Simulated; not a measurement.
# Second-order optical response of AlN

How strongly does AlN double the frequency of light?

Main program and level: unnamed code; DFT, PBE, plane-wave PAW, default files, scalar-relativistic, independent-particle optical response without local fields.

Report form: the programs' logs are mostly left out.

## Step 1: Set-up

The structure is cubic, space group F-43m (No. 216). Conventional cell: a = 4.368 Å, b = 4.368 Å, c = 4.368 Å, α = 90.00°, β = 90.00°, γ = 90.00°. Al has 4 N at 1.89 Å nearest. N has 4 Al at 1.89 Å nearest. Farther neighbours and most contacts between anions are not listed.

As a file:

```cif
data_structure
_symmetry_space_group_name_H-M 'F-43m'
_symmetry_Int_Tables_number 216
_cell_length_a 4.3680
_cell_length_b 4.3680
_cell_length_c 4.3680
_cell_angle_alpha 90.000
_cell_angle_beta 90.000
_cell_angle_gamma 90.000
_cell_volume 83.34
loop_
_atom_site_label
_atom_site_type_symbol
_atom_site_symmetry_multiplicity
_atom_site_Wyckoff_symbol
_atom_site_fract_x
_atom_site_fract_y
_atom_site_fract_z
_atom_site_occupancy
Al1 Al 4 a 0.00000 0.00000 0.00000 1
N1 N 4 d 0.25000 0.25000 0.75000 1
```

## Step 2: Ground state and bands

First the ground state: is it a metal or has it a gap?

This step: DFT, PBE, plane-wave PAW, default files, scalar-relativistic, ground state.

The input, input.yaml:

```yaml
crystal:
  lattice:
    - [0.0, 2.1839935596, 2.1839935596]
    - [2.1839935596, 0.0, 2.1839935596]
    - [2.1839935596, 2.1839935596, 0.0]
  atoms:
    - { symbol: Al, position: [0.0, 0.0, 0.0] }
    - { symbol: "N", position: [0.25, 0.25, 0.25] }
kpoints:
  mp_grid: { grid: [9, 9, 9] }
  band_path:
    path:
      - [[0.0, 0.0, 0.0], [0.5, 0.0, 0.5], [0.5, 0.25, 0.75], [0.375, 0.375, 0.75], [0.0, 0.0, 0.0], [0.5, 0.5, 0.5], [0.625, 0.25, 0.625], [0.5, 0.25, 0.75], [0.5, 0.5, 0.5], [0.375, 0.375, 0.75]]
      - [[0.625, 0.25, 0.625], [0.5, 0.0, 0.5]]
    npoints: 6
scf:
  occupations: { method: fermi_dirac, width: 0.05 }
  n_extra_bands: 6
hamiltonian:
  xc: pbe
  pseudopotentials: { kind: paw }
output:
  forces: true
  stress: true
  populations: true
  write_bands: true
  write_density: true
  write_potential: true
  elf: true
  volumetric_format: npy
```

The run is started by

```console
> dft run input.yaml --threads 4 --pin off --max-ram 8192MiB --backend cpu --events-out ev --progress --plain --runs-dir out
```

It took 0.32 s on 4 threads of AMD EPYC 9R45, shared host; peak memory 0.3 GiB; 0.76 s of CPU time.

Numbers from this step:

- free energy: -924.2035 eV
- Fermi energy: 8.750 eV
- gap by band count: 3.510 eV
- electrons: 8
- symmetry operations: 24
- pressure: 4.864 GPa
- gap on the k-mesh: 3.510 eV
- volume: 20.83 Å³
- gap on the path: 3.326 eV
- least direct gap on the path: 4.186 eV

There is a gap, 3.33 eV on the path. The cell is left with a pressure of 4.9 GPa, as it stands unrelaxed at this level.

## Step 3: Spectrum

With the density converged, the vertical transitions are summed over the zone.

This step: DFT, PBE, plane-wave PAW, default files, scalar-relativistic, independent-particle optical response without local fields.

input.yaml, the sections that differ from step 2:

```yaml
kpoints:
  mp_grid: { grid: [9, 9, 9] }
scf:
  occupations: { method: fixed }
output:
  optics:
    e_range: [0, 22]
    de: 0.05
    sigma: 0.1
    nscf_kmesh: { grid: [14, 14, 14] }
    bands: { spectra_wanted_up_to: 22 }
# crystal, hamiltonian: as in step 2
```

Wall time 1.4 s (4 threads); peak memory 0.53 GiB; 4.8 s of CPU time.

Numbers from this step:

| Quantity | Value |
| --- | --- |
| electronic dielectric constant ε∞, mean over x, y and z (by symmetry where fewer were run) | 4.727 |
| absorption onset, first axis (α over 10⁴ cm⁻¹, or the direct gap if that lies higher) | 4.186 eV |
| main peak of Im epsilon, first axis | 8.000 eV |
| least direct gap on the mesh | 4.186 eV |
| bands summed | 17 |
| spectra valid up to | 31.24 eV |
| program's estimate of the k-sum error in Im epsilon | 0.19 % |
| electrons in the f-sum | 6.348 |

The Im ε, any direction has structure finer than the step of the table below, so its rows give means over 0.5 eV, whole bins alone (the curve runs from 0 to 22 eV). Peaks (eV: height): 8.00: 8.89, 9.85: 5.22, 11.25: 7.26, 12.75: 6.47.

The Im ε, any direction by photon energy; means over each step:

photon energy (eV), Im ε, any direction and a bar:
```
      3.5       0.00 
      4.0       0.04 
      4.5       0.58 ##
      5.0       1.19 ####
      5.5       2.90 ###########
      6.0       4.13 ###############
      6.5       5.43 ####################
      7.0       7.36 ###########################
      7.5       7.65 ############################
      8.0       8.19 ##############################
      8.5       4.34 ################
      9.0       2.87 ###########
      9.5       4.64 #################
     10.0       4.70 #################
     10.5       4.33 ################
     11.0       5.85 #####################
     11.5       5.90 ######################
     12.0       5.70 #####################
     12.5       5.97 ######################
     13.0       5.19 ###################
     13.5       3.35 ############
     14.0       2.96 ###########
     14.5       2.76 ##########
     15.0       1.88 #######
     15.5       1.33 #####
     16.0       1.12 ####
     16.5       0.98 ####
     17.0       0.82 ###
     17.5       0.71 ###
     18.0       0.57 ##
     18.5       0.42 ##
     19.0       0.38 #
     19.5       0.37 #
     20.0       0.34 #
     20.5       0.31 #
     21.0       0.31 #
     21.5       0.27 #
```

## Step 4: Second-order susceptibility

The static χ(2) follows from first-order wave functions by the 2n+1 theorem, local fields included.

This step: DFT, PBE, plane-wave PAW, default files, scalar-relativistic, static second-order response by perturbation theory.

input.yaml, the sections that differ from step 3:

```yaml
dielectric:
  raman: true
# crystal, kpoints, scf, hamiltonian: as in step 3
# output: removed
```

It took 6.5 s on 4 threads; peak memory 0.62 GiB.

Numbers from this step:

```
largest chi(2) component at low energy : 0.3992 pm/V
```

Static second-order susceptibility; symmetry ties some of these components together. Chi2, by row:

```tsv
component	χ(2) (pm/V)	d (pm/V)
xyz	-0.4	-0.2
```

## Step 5: What came out

| Property | Result |
| --- | --- |
| gap on the path | 3.33 eV |
| least direct gap on the path | 4.19 eV |
| electronic dielectric constant ε∞, mean over x, y and z (by symmetry where fewer were run) (independent particles) | 4.73 |
| absorption onset, first axis (α over 10⁴ cm⁻¹, or the direct gap if that lies higher) | 4.19 eV |
| main peak of Im epsilon, first axis | 8.00 eV |
| largest chi(2) component at low energy (second-order susceptibility) | 0.399 pm/V |

The largest component at low energy is 0.399 pm/V. In the base spectrum excitons and phonon-assisted transitions are missing, and so are local fields; PBE gaps are as a rule too small, which pulls the onset down and ε∞ up. In the base run ε includes the program's bounded estimate of what the bands above those summed add.

[Logs are printed without paths, hosts, clocks, repeated set-up lines and the standing remarks that a program may print on its own settings, such as how far it seeks lower states.]

[Hosts, paths, dates, database ids (printed as entryN), source tags and the programs' standing remarks are cut or masked in the printed files.]
